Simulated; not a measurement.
# TlBr (Fm-3m): converging a phonon calculation, part 3 of 3

Wanted: convergence of the phonons of TlBr (Fm-3m) against cost.

DFT LDA, scalar-relativistic, plane waves, PAW; PAW set soft_1.

So far. Step 11 (Another k mesh, q mesh 2×2×2): The highest optical mode at the zone centre (no LO-TO term) is 67.6 cm⁻¹, +0.0 cm⁻¹ against the base run. Step 12 (Another k mesh, k-mesh 12×12×12, q mesh 2×2×2): The highest optical mode at the zone centre (no LO-TO term) is 67.6 cm⁻¹, +0.0 cm⁻¹ against the base run. The relaxed cell has a = 6.422 Å (conventional setting).

## (14) Another cutoff, cutoff 170 eV, q mesh 2×2×2

The cutoff is set to 170 eV on a small fixed q mesh.

File input.yaml:

```yaml
crystal:
  lattice:
    - [0.0, 3.2107813411, 3.2107813411]
    - [3.2107813411, 0.0, 3.2107813411]
    - [3.2107813411, 3.2107813411, 0.0]
  atoms:
    - { symbol: Tl, position: [0.0, 0.0, 0.0] }
    - { symbol: Br, position: [0.5, 0.5, 0.5] }
kpoints:
  mp_grid: { grid: [8, 8, 8] }
hamiltonian:
  xc: lda
  pseudopotentials: { kind: paw, paw: { folder: soft_1 }, xc_functional: pbe }
scf:
  occupations: { method: fixed }
output:
  eigenvalues: true
phonons:
  method: dfpt
  qmesh: [2, 2, 2]
  temperatures: { t_max: 1000, t_step: 50 }
  qpath:
    path:
      - [[0.0, 0.0, 0.0], [0.5, 0.0, 0.5], [0.625, 0.25, 0.625]]
      - [[0.375, 0.375, 0.75], [0.0, 0.0, 0.0], [0.5, 0.5, 0.5], [0.5, 0.25, 0.75], [0.5, 0.0, 0.5]]
    npoints: 10
basis:
  ecutwfc: 170
```

Launch:

```console
dft run input.yaml --threads 4 --pin off --max-ram 10240MiB --backend cpu --events-out ev --progress --plain --runs-dir out
```

Numbers of over 12 decimals in the logs are rounded to 6 here.

The program printed:

```text
Warning: basis.ecutwfc = 170 eV is below the records' recommended 420 eV, and the density's cutoff is lower with it unless basis.ecutrho_ratio is high enough to keep the records' density cutoff: compare with a run at a higher cutoff
[...]
Crystal: 2 atoms, lattice volume = 66.201 Å³
Basis set: ecut = 170 eV, 331 PW (Γ), exchange–correlation on 40×40×40 points (8 copies of the dense FFT grid, shifted against one another)
Bands: 14, of which v1, the nominal top of the filled ones, is band 10 counted from 1 (9 counted from 0)
Symmetry: 48 space group operations
k-points: 29 of 512
[...]
SCF iter   1: F=—  HF=-13833.534496 eV  |F-HF|=—  |Δ(HF+E_count)|=         —  Δρ=6.24e-2  dr2=1.55e0  ethr=3.10e-3  ⟨swp⟩=3.6  Hψ=1684  notcnv=0  defer=42
[...]
SCF iter   8: F=-13832.691063 eV  HF=-13832.691063 eV  |F-HF|=1.82e-12  |Δ(HF+E_count)|=  1.46e-11  Δρ=4.84e-8  dr2=1.66e-12  ethr=1.00e-12  ⟨swp⟩=6.2  Hψ=2028  notcnv=0
SCF 1 converged in 8 iterations: F = -13832.691063 eV  dr2 = 1.66e-12
[...]
k-points: 59 of 512 (irreducible under 8 space group operations, time reversal used)
[...]
SCF iter   2: F=-13832.691063 eV  HF=-13832.691063 eV  |F-HF|=1.82e-12  |Δ(HF+E_count)|=   1.68e-9  Δρ=2.54e-8  dr2=5.48e-13  ethr=1.00e-12  ⟨swp⟩=6.6  Hψ=3436  notcnv=0
SCF 2 converged in 2 iterations: F = -13832.691063 eV  dr2 = 5.48e-13
[...]
SCF converged after 8 iterations
Free energy (F): -13832.691063 eV
[...]
Internal energy: -13832.691063 eV  (E = F + TS)
E sigma→0 (E₀):  -13832.691063 eV
Fermi energy:    4.756360 eV
[...]
--- Band table (eV; the first three rows and the last of 29) ---
  k-point 0: bands = [... 6 lower, 0.1344, 2.8312, 2.8312, 2.8312, 11.5467, 11.5467, 11.5467, 12.8767]
  k-point 1: bands = [... 6 lower, -0.1379, 2.8606, 2.8606, 3.1474, 10.1703, 10.9399, 10.9399, 12.6441]
  k-point 2: bands = [... 6 lower, -0.6438, 2.9481, 2.9481, 3.8146, 8.5307, 9.9805, 9.9805, 12.6442]
  k-point 28: bands = [... 6 lower, -0.3316, 1.6609, 1.6609, 3.8077, 8.8453, 10.0248, 10.0248, 13.9841]
[...]
ASR residual: 5.434e-5 → 0.000e0 eV/Å²; symmetrization residual: 1.148e-5 eV/Å²
  ASR residual per site (eV/Å²): 1.42e-5 5.43e-5
  Γ frequencies (cm⁻¹): 0.00 0.00 0.00 67.42 67.42 67.42
  Unit cell's response to a homogeneous field, on a k mesh of 8×8×8: 1 representative field direction (Σ response iterations 7)
  ε∞ (high-frequency dielectric tensor):
        5.216277    -0.000000     0.000000
        0.000000     5.216277    -0.000000
        0.000000     0.000000     5.216277
  ε⁰ (static dielectric tensor): not given — the deck does not say what the cell's rigid motions are, and on a molecule in a box or a wire the rigid rotations would enter the sum over the modes at Γ. For a crystal or a slab, whose only rigid motions are the translations, set phonons.rigid_motions: translations.
  Born effective charges Z* (e; rows j = field, columns β = displacement):
    site 0:
         1.82504   -0.00000    0.00000
         0.00000    1.82504    0.00000
         0.00000   -0.00000    1.82504
    site 1:
        -1.82504    0.00000   -0.00000
        -0.00000   -1.82504   -0.00000
         0.00000    0.00000   -1.82504
  Z* charge neutrality: 1.617e-5 e pre-enforcement
  k-mesh period / interband length: 36.3 Å / 2.06 Å = 17.67 at k = (0.0000, 0.0000, -0.5000), direct gap 1.963 eV — 14 or more, which is no proof of convergence
  optical modes at Γ without the LO–TO term, one row a degenerate level:
      ω (cm⁻¹)  modes    IR ((D/Å)²/amu)
         67.42      3             4.0131
  optical modes at Γ + LO–TO along q̂ = [1.0000, 0.0000, 0.0000]:
      ω (cm⁻¹)  modes    IR ((D/Å)²/amu)
         67.42      2             2.6754
        113.17      1             1.3377
  optical modes at Γ + LO–TO along q̂ = [0.0000, 1.0000, 0.0000]:
      ω (cm⁻¹)  modes    IR ((D/Å)²/amu)
         67.42      2             2.6754
        113.17      1             1.3377
  optical modes at Γ + LO–TO along q̂ = [0.0000, 0.0000, 1.0000]:
      ω (cm⁻¹)  modes    IR ((D/Å)²/amu)
         67.42      2             2.6754
        113.17      1             1.3377
--- Phonons (arbitrary-q DFPT): 3 irreducible q on the 2×2×2 mesh ---
[...]
interpolated dispersion: 63 rows × 6 modes
[...]
```

Run time: 3.3 s. Hardware: 4 threads of AMD EPYC 9R45, shared host; peak memory 0.48 GiB.

The run finished; it serves as a test, and its numbers are not taken as the result.

## (15) Another cutoff, cutoff 230 eV, q mesh 2×2×2

The cutoff is set to 230 eV on a small fixed q mesh.

Changes to input.yaml since step 14:

```diff
@@ -27,2 +27,2 @@
 basis:
-  ecutwfc: 170
+  ecutwfc: 230
```

The program printed:

```text
[...]
Crystal: 2 atoms, lattice volume = 66.201 Å³
Basis set: ecut = 230 eV, 531 PW (Γ), exchange–correlation on 48×48×48 points (8 copies of the dense FFT grid, shifted against one another)
Bands: 14, of which v1, the nominal top of the filled ones, is band 10 counted from 1 (9 counted from 0)
Symmetry: 48 space group operations
k-points: 29 of 512
[...]
SCF iter   1: F=—  HF=-13842.828159 eV  |F-HF|=—  |Δ(HF+E_count)|=         —  Δρ=2.74e-2  dr2=9.55e-1  ethr=3.10e-3  ⟨swp⟩=3.9  Hψ=1693  notcnv=0  defer=29
[...]
SCF iter   8: F=-13842.449100 eV  HF=-13842.449100 eV  |F-HF|=1.82e-12  |Δ(HF+E_count)|=  3.64e-11  Δρ=9.36e-8  dr2=5.07e-12  ethr=1.00e-12  ⟨swp⟩=7.9  Hψ=2386  notcnv=0
SCF 1 converged in 8 iterations: F = -13842.449100 eV  dr2 = 5.07e-12
[...]
k-points: 59 of 512 (irreducible under 8 space group operations, time reversal used)
[...]
SCF iter   4: F=-13842.449100 eV  HF=-13842.449100 eV  |F-HF|=2.36e-11  |Δ(HF+E_count)|=  2.73e-11  Δρ=3.88e-7  dr2=4.51e-11  ethr=1.00e-12  ⟨swp⟩=4.9  Hψ=2977  notcnv=0
SCF 2 converged in 4 iterations: F = -13842.449100 eV  dr2 = 4.51e-11
[...]
SCF converged after 8 iterations
Free energy (F): -13842.449100 eV
[...]
Internal energy: -13842.449100 eV  (E = F + TS)
E sigma→0 (E₀):  -13842.449100 eV
Fermi energy:    4.954608 eV
[...]
--- Band table (eV; the first three rows and the last of 29) ---
  k-point 0: bands = [... 6 lower, 0.3429, 2.7859, 2.7859, 2.7859, 11.2375, 11.2375, 11.2375, 12.7237]
  k-point 1: bands = [... 6 lower, 0.0552, 2.8163, 2.8163, 3.1345, 9.9814, 10.6358, 10.6358, 12.5413]
  k-point 2: bands = [... 6 lower, -0.4676, 2.8952, 2.8952, 3.8422, 8.3703, 9.6934, 9.6934, 12.5442]
  k-point 28: bands = [... 6 lower, -0.0754, 1.5817, 1.5817, 3.8623, 8.5478, 9.8516, 9.8516, 13.8068]
[...]
ASR residual: 8.793e-5 → 0.000e0 eV/Å²; symmetrization residual: 8.962e-6 eV/Å²
  ASR residual per site (eV/Å²): 3.79e-5 8.79e-5
  Γ frequencies (cm⁻¹): 0.00 0.00 0.00 70.23 70.23 70.23
[...]
ε∞ (high-frequency dielectric tensor):
        5.814742    -0.000000    -0.000000
       -0.000000     5.814742    -0.000000
       -0.000000    -0.000000     5.814742
[...]
Born effective charges Z* (e; rows j = field, columns β = displacement):
    site 0:
         1.97355   -0.00000    0.00000
         0.00000    1.97355    0.00000
        -0.00000    0.00000    1.97355
    site 1:
        -1.97355    0.00000   -0.00000
         0.00000   -1.97355   -0.00000
         0.00000   -0.00000   -1.97355
  Z* charge neutrality: 5.721e-6 e pre-enforcement
[...]
optical modes at Γ without the LO–TO term, one row a degenerate level:
      ω (cm⁻¹)  modes    IR ((D/Å)²/amu)
         70.23      3             4.6927
  optical modes at Γ + LO–TO along q̂ = [1.0000, 0.0000, 0.0000]:
      ω (cm⁻¹)  modes    IR ((D/Å)²/amu)
         70.23      2             3.1285
        116.61      1             1.5642
  optical modes at Γ + LO–TO along q̂ = [0.0000, 1.0000, 0.0000]:
      ω (cm⁻¹)  modes    IR ((D/Å)²/amu)
         70.23      2             3.1285
        116.61      1             1.5642
  optical modes at Γ + LO–TO along q̂ = [0.0000, 0.0000, 1.0000]:
      ω (cm⁻¹)  modes    IR ((D/Å)²/amu)
         70.23      2             3.1285
        116.61      1             1.5642
--- Phonons (arbitrary-q DFPT): 3 irreducible q on the 2×2×2 mesh ---
[...]
interpolated dispersion: 63 rows × 6 modes
[...]
```

It took 4 s on 4 threads; peak memory 0.53 GiB.

The run finished; it serves as a test, and its numbers are not taken as the result.

## (16) Another cutoff, cutoff 290 eV, q mesh 2×2×2

The cutoff is set to 290 eV on a small fixed q mesh.

Changes to input.yaml since step 15:

```diff
@@ -27,2 +27,2 @@
 basis:
-  ecutwfc: 230
+  ecutwfc: 290
```

The program printed:

```text
[...]
Crystal: 2 atoms, lattice volume = 66.201 Å³
Basis set: ecut = 290 eV, 725 PW (Γ), exchange–correlation on 54×54×54 points (8 copies of the dense FFT grid, shifted against one another)
Bands: 14, of which v1, the nominal top of the filled ones, is band 10 counted from 1 (9 counted from 0)
Symmetry: 48 space group operations
k-points: 29 of 512
[...]
SCF iter   1: F=—  HF=-13843.879668 eV  |F-HF|=—  |Δ(HF+E_count)|=         —  Δρ=2.85e-2  dr2=1.14e0  ethr=3.10e-3  ⟨swp⟩=4.0  Hψ=1750  notcnv=0  defer=25
[...]
SCF iter   9: F=-13843.435544 eV  HF=-13843.435544 eV  |F-HF|=3.64e-12  |Δ(HF+E_count)|=  3.64e-12  Δρ=2.39e-8  dr2=3.36e-13  ethr=1.00e-12  ⟨swp⟩=5.0  Hψ=1659  notcnv=0
SCF 1 converged in 9 iterations: F = -13843.435544 eV  dr2 = 3.36e-13
[...]
k-points: 59 of 512 (irreducible under 8 space group operations, time reversal used)
[...]
SCF iter   7: F=-13843.435544 eV  HF=-13843.435544 eV  |F-HF|=2.18e-11  |Δ(HF+E_count)|=  3.82e-11  Δρ=2.76e-7  dr2=2.64e-11  ethr=1.00e-12  ⟨swp⟩=5.1  Hψ=3026  notcnv=0
SCF 2 converged in 7 iterations: F = -13843.435544 eV  dr2 = 2.64e-11
[...]
SCF converged after 9 iterations
Free energy (F): -13843.435544 eV
[...]
Internal energy: -13843.435544 eV  (E = F + TS)
E sigma→0 (E₀):  -13843.435544 eV
Fermi energy:    4.982276 eV
[...]
--- Band table (eV; the first three rows and the last of 29) ---
  k-point 0: bands = [... 6 lower, 0.3573, 2.7835, 2.7835, 2.7835, 11.1890, 11.1890, 11.1890, 12.7056]
  k-point 1: bands = [... 6 lower, 0.0701, 2.8151, 2.8151, 3.1330, 9.9451, 10.5885, 10.5885, 12.5285]
  k-point 2: bands = [... 6 lower, -0.4522, 2.8963, 2.8963, 3.8443, 8.3282, 9.6408, 9.6408, 12.5230]
  k-point 28: bands = [... 6 lower, -0.0458, 1.5725, 1.5725, 3.8770, 8.4921, 9.8221, 9.8221, 13.7614]
[...]
ASR residual: 3.113e-5 → 0.000e0 eV/Å²; symmetrization residual: 3.694e-6 eV/Å²
  ASR residual per site (eV/Å²): 2.03e-5 3.11e-5
  Γ frequencies (cm⁻¹): 0.00 0.00 0.00 66.87 66.87 66.87
[...]
ε∞ (high-frequency dielectric tensor):
        5.971824    -0.000000     0.000000
        0.000000     5.971824     0.000000
        0.000000     0.000000     5.971824
[...]
Born effective charges Z* (e; rows j = field, columns β = displacement):
    site 0:
         1.98582    0.00000   -0.00000
         0.00000    1.98582    0.00000
         0.00000    0.00000    1.98582
    site 1:
        -1.98582   -0.00000    0.00000
        -0.00000   -1.98582   -0.00000
         0.00000   -0.00000   -1.98582
  Z* charge neutrality: 1.904e-5 e pre-enforcement
[...]
optical modes at Γ without the LO–TO term, one row a degenerate level:
      ω (cm⁻¹)  modes    IR ((D/Å)²/amu)
         66.87      3             4.7513
  optical modes at Γ + LO–TO along q̂ = [1.0000, 0.0000, 0.0000]:
      ω (cm⁻¹)  modes    IR ((D/Å)²/amu)
         66.87      2             3.1675
        114.09      1             1.5838
  optical modes at Γ + LO–TO along q̂ = [0.0000, 1.0000, 0.0000]:
      ω (cm⁻¹)  modes    IR ((D/Å)²/amu)
         66.87      2             3.1675
        114.09      1             1.5838
  optical modes at Γ + LO–TO along q̂ = [0.0000, 0.0000, 1.0000]:
      ω (cm⁻¹)  modes    IR ((D/Å)²/amu)
         66.87      2             3.1675
        114.09      1             1.5838
--- Phonons (arbitrary-q DFPT): 3 irreducible q on the 2×2×2 mesh ---
[...]
interpolated dispersion: 63 rows × 6 modes
[...]
```

Wall time 5.2 s (4 threads); peak memory 0.58 GiB; 18 s of CPU time.

The run finished; it serves as a test, and its numbers are not taken as the result.

## (17) Another cutoff, cutoff 360 eV, q mesh 2×2×2

The cutoff is set to 360 eV on a small fixed q mesh.

Changes to input.yaml since step 16:

```diff
@@ -27,2 +27,2 @@
 basis:
-  ecutwfc: 290
+  ecutwfc: 360
```

The program printed:

```text
[...]
Crystal: 2 atoms, lattice volume = 66.201 Å³
Basis set: ecut = 360 eV, 965 PW (Γ), exchange–correlation on 60×60×60 points (8 copies of the dense FFT grid, shifted against one another)
Bands: 14, of which v1, the nominal top of the filled ones, is band 10 counted from 1 (9 counted from 0)
Symmetry: 48 space group operations
k-points: 29 of 512
[...]
optical modes at Γ + LO–TO along q̂ = [0.0000, 1.0000, 0.0000]:
      ω (cm⁻¹)  modes    IR ((D/Å)²/amu)
         67.53      2             3.1753
        114.47      1             1.5876
  optical modes at Γ + LO–TO along q̂ = [0.0000, 0.0000, 1.0000]:
      ω (cm⁻¹)  modes    IR ((D/Å)²/amu)
         67.53      2             3.1753
        114.47      1             1.5876
--- Phonons (arbitrary-q DFPT): 3 irreducible q on the 2×2×2 mesh ---
[...]
interpolated dispersion: 63 rows × 6 modes
[...]
[key lines of the parts left out:]
SCF converged after 9 iterations
Free energy (F): -13843.506744 eV
Fermi energy:    4.984716 eV
```

It took 6.4 s on 4 threads; peak memory 0.66 GiB; 23 s of CPU time.

The highest optical mode at the zone centre (no LO-TO term) is 67.5 cm⁻¹, -0.0 cm⁻¹ against the base run.

## (18) Another cutoff, cutoff 550 eV, q mesh 2×2×2

The cutoff is set to 550 eV on a small fixed q mesh.

Changes to input.yaml since step 17:

```diff
@@ -27,2 +27,2 @@
 basis:
-  ecutwfc: 360
+  ecutwfc: 550
```

The program printed:

```text
[...]
Crystal: 2 atoms, lattice volume = 66.201 Å³
Basis set: ecut = 550 eV, 1917 PW (Γ), exchange–correlation on 72×72×72 points (8 copies of the dense FFT grid, shifted against one another)
Bands: 14, of which v1, the nominal top of the filled ones, is band 10 counted from 1 (9 counted from 0)
Symmetry: 48 space group operations
k-points: 29 of 512
[...]
optical modes at Γ + LO–TO along q̂ = [0.0000, 1.0000, 0.0000]:
      ω (cm⁻¹)  modes    IR ((D/Å)²/amu)
         67.51      2             3.1808
        114.42      1             1.5904
  optical modes at Γ + LO–TO along q̂ = [0.0000, 0.0000, 1.0000]:
      ω (cm⁻¹)  modes    IR ((D/Å)²/amu)
         67.51      2             3.1808
        114.42      1             1.5904
--- Phonons (arbitrary-q DFPT): 3 irreducible q on the 2×2×2 mesh ---
[...]
interpolated dispersion: 63 rows × 6 modes
[...]
[key lines of the parts left out:]
SCF converged after 9 iterations
Free energy (F): -13843.510604 eV
Fermi energy:    4.984489 eV
```

Elapsed: 14 s, on 4 threads; peak memory 0.81 GiB; 51 s of CPU time.

The highest optical mode at the zone centre (no LO-TO term) is 67.5 cm⁻¹, -0.1 cm⁻¹ against the base run.

## (19) What came out

```json
{"mean frequency, q mesh 2×2×2": "59.9 cm⁻¹", "mean frequency, q mesh 6×6×6": "59.4 cm⁻¹", "highest optical mode at the zone centre (no LO-TO term), k-mesh 2×2×2": "-79.0 cm⁻¹", "highest optical mode at the zone centre (no LO-TO term), k-mesh 4×4×4": "63.7 cm⁻¹", "highest optical mode at the zone centre (no LO-TO term), k-mesh 6×6×6": "67.3 cm⁻¹", "highest optical mode at the zone centre (no LO-TO term), k-mesh 8×8×8": "67.6 cm⁻¹", "highest optical mode at the zone centre (no LO-TO term), k-mesh 12×12×12": "67.6 cm⁻¹", "highest optical mode at the zone centre (no LO-TO term), cutoff 170 eV": "67.4 cm⁻¹", "highest optical mode at the zone centre (no LO-TO term), cutoff 230 eV": "70.2 cm⁻¹", "highest optical mode at the zone centre (no LO-TO term), cutoff 290 eV": "66.9 cm⁻¹", "highest optical mode at the zone centre (no LO-TO term), cutoff 360 eV": "67.5 cm⁻¹", "highest optical mode at the zone centre (no LO-TO term), cutoff 550 eV": "67.5 cm⁻¹"}
```

In words: Over the whole q mesh series, coarse runs included, the lowest frequency on the path runs from -23.7 to 0.0 cm⁻¹; from 4×4×4 on it stays within 0.1 cm⁻¹ of the finest run (6×6×6), against a tolerance of 1.0. The k mesh changes along this series too, so part of the change is its. Over the whole k mesh series, coarse runs included, the lowest mode on the q mesh (acoustic modes at Γ apart) runs from -123.6 to 14.2 cm⁻¹; from 8×8×8 on all solved modes stay within 0.2 cm⁻¹ of the finest run (12×12×12), against a tolerance of 1.1. Over the whole cutoff series, coarse runs included, the lowest mode on the q mesh (acoustic modes at Γ apart) runs from 14.1 to 20.8 cm⁻¹; from 290 eV on all solved modes stay within 0.6 cm⁻¹ of the finest run (550 eV), against a tolerance of 1.0. All runs share the cell relaxed at the base settings, which is not exactly at rest under another k mesh or cutoff. Spin-orbit coupling is left out, which can matter for the heavy elements here. The PAW files were made for PBE and serve the other functionals too. These are harmonic frequencies at zero temperature: anharmonic shifts, linewidths and thermal expansion are left out.

[Logs are printed without paths, hosts, clocks, repeated set-up lines and the standing remarks that a program may print on its own settings, such as how far it seeks lower states.]

[Hosts, paths, dates, database ids (printed as entryN), source tags and the programs' standing remarks are cut or masked in the printed files.]
